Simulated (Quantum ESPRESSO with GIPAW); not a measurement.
# BaTiO3: how strain moves the 17O line

GIPAW runs (PBEsol, plane-wave PAW from pslibrary 1.0.0 recipes, cutoffs 60 and 580 Ry, one 7×7×7 mesh for all shielding runs; Quantum ESPRESSO with GIPAW, a patched development version; no spin-orbit coupling, no macroscopic shape term) on BaTiO3, space group Pm-3m before straining. The cell below is strained equally along all axes, and the atoms keep their fractional coordinates.

```xyz
5
Lattice="4.0060 0.0000 0.0000 0.0000 4.0060 0.0000 0.0000 0.0000 4.0060" Properties=species:S:1:pos:R:3 pbc="T T T"
Ba    2.0030    2.0030    2.0030
Ti    0.0000    0.0000    0.0000
O     0.0000    0.0000    2.0030
O     0.0000    2.0030    0.0000
O     2.0030    0.0000    0.0000
```

The cell is an entry of the Crystallography Open Database.

The bonds are those of O (atom 3; bound to Ti2Ba4). One row is withheld.

| strain (%) | mean bond (Å) | σ_iso Ba (ppm) | σ_iso Ti (ppm) | σ_iso O (ppm) | span O (ppm) |
| --- | --- | --- | --- | --- | --- |
| -1.5 | 2.5178 | 4686.24 | -347.31 | -339.32 | 457.6 |
| -1.125 | 2.5274 | ? | ? | ? | ? |
| -0.75 | 2.5369 | 4729.96 | -374.26 | -350.51 | 467.1 |
| 0 | 2.5561 | 4771.93 | -403.16 | -362.29 | 477.3 |
| +0.375 | 2.5657 | 4792.33 | -418.37 | -368.40 | 482.7 |
| +0.75 | 2.5753 | 4812.36 | -434.06 | -374.62 | 488.3 |
| +1.5 | 2.5945 | 4851.25 | -466.96 | -387.50 | 500.1 |

**Task.** Fit σ_iso of O against strain, judge whether a straight line is enough, and predict the withheld row at -1.125 %.

1. With n = 6: Σx = 0.375, Σy = -2182.64, Σx² = 5.7656, Σxy = -228.503.

2. Slope b = (nΣxy − ΣxΣy)/(nΣx² − (Σx)²) = -16.04 ppm per %, intercept a = (Σy − bΣx)/n = -362.77 ppm.

3. Residuals (run less line), in the order of the table: -0.60, +0.23, +0.48, +0.38, +0.18, -0.67 ppm. They bend in one sense; the largest is 1.4 % of the range of σ, so a line serves for most purposes and a parabola takes up the rest: σ = -362.29 − 16.064 x − 0.496 x², with residuals of 0.01 ppm or less.

4. At -1.125 % (inside the fitted range) the line gives -344.73 ppm and the parabola -344.85 ppm.

5. The run gives:

| strain (%) | mean bond (Å) | σ_iso Ba (ppm) | σ_iso Ti (ppm) | σ_iso O (ppm) | span O (ppm) |
| --- | --- | --- | --- | --- | --- |
| -1.125 | 2.5274 | 4708.33 | -360.55 | -344.83 | 462.2 |

Prediction less run: the line misses by +0.10 ppm, the parabola by -0.02 ppm. By the parabola, a strain of +1 % changes σ of O by -16.56 ppm and one of −1 % by +15.57 ppm; the mean slope is -16.04 ppm per %, or 6.3 ppm for 0.01 Å of mean bond length. The shift moves the opposite way, scaled by the slope of a reference line. Over the table σ of Ba goes from 4686.24 to 4851.25 ppm. Over the table σ of Ti goes from -347.31 to -466.96 ppm. Zero strain is the database's lattice, not this functional's rest cell, and neither cutoff nor mesh was tested for the slopes. The omitted shape term, common to all sites, changes with strain too. This build of gipaw.x prints that it is not audited and that its numbers are no references by themselves. 17O is quadrupolar, so a real line also moves with the field gradient, which is not computed here. pw.x warned of eigenvalues not converged in some cycles of these runs, which then met the threshold.

Wall times in the study that this comes from, which may hold more runs than are used here (PBEsol, BaTiO3, 5 atoms, k-mesh 7×7×7, cutoff 60 Ry), all on 4 MPI ranks of Arm Neoverse V1, shared host:

| program | run | runs | wall time |
| --- | --- | --- | --- |
| Quantum ESPRESSO's pw.x | SCF | 7 | 68 s to 2.2 min each |
| Quantum ESPRESSO's gipaw.x | NMR shieldings | 7 | 4.5 to 5 min each |

Each time is that of one step. Some steps read the files of earlier runs, which need not all be listed here.

[Banner, clock, file and message-heading lines were taken out of the pw.x and gipaw.x logs.]

[Logs are printed without paths, hosts, clocks, repeated set-up lines and the standing remarks that a program may print on its own settings, such as how far it seeks lower states.]

[Hosts, paths, dates, database ids (printed as entryN), source tags and the programs' standing remarks are cut or masked in the printed files.]

[This study's Quantum ESPRESSO runs used a patched development version (8.0dev).]
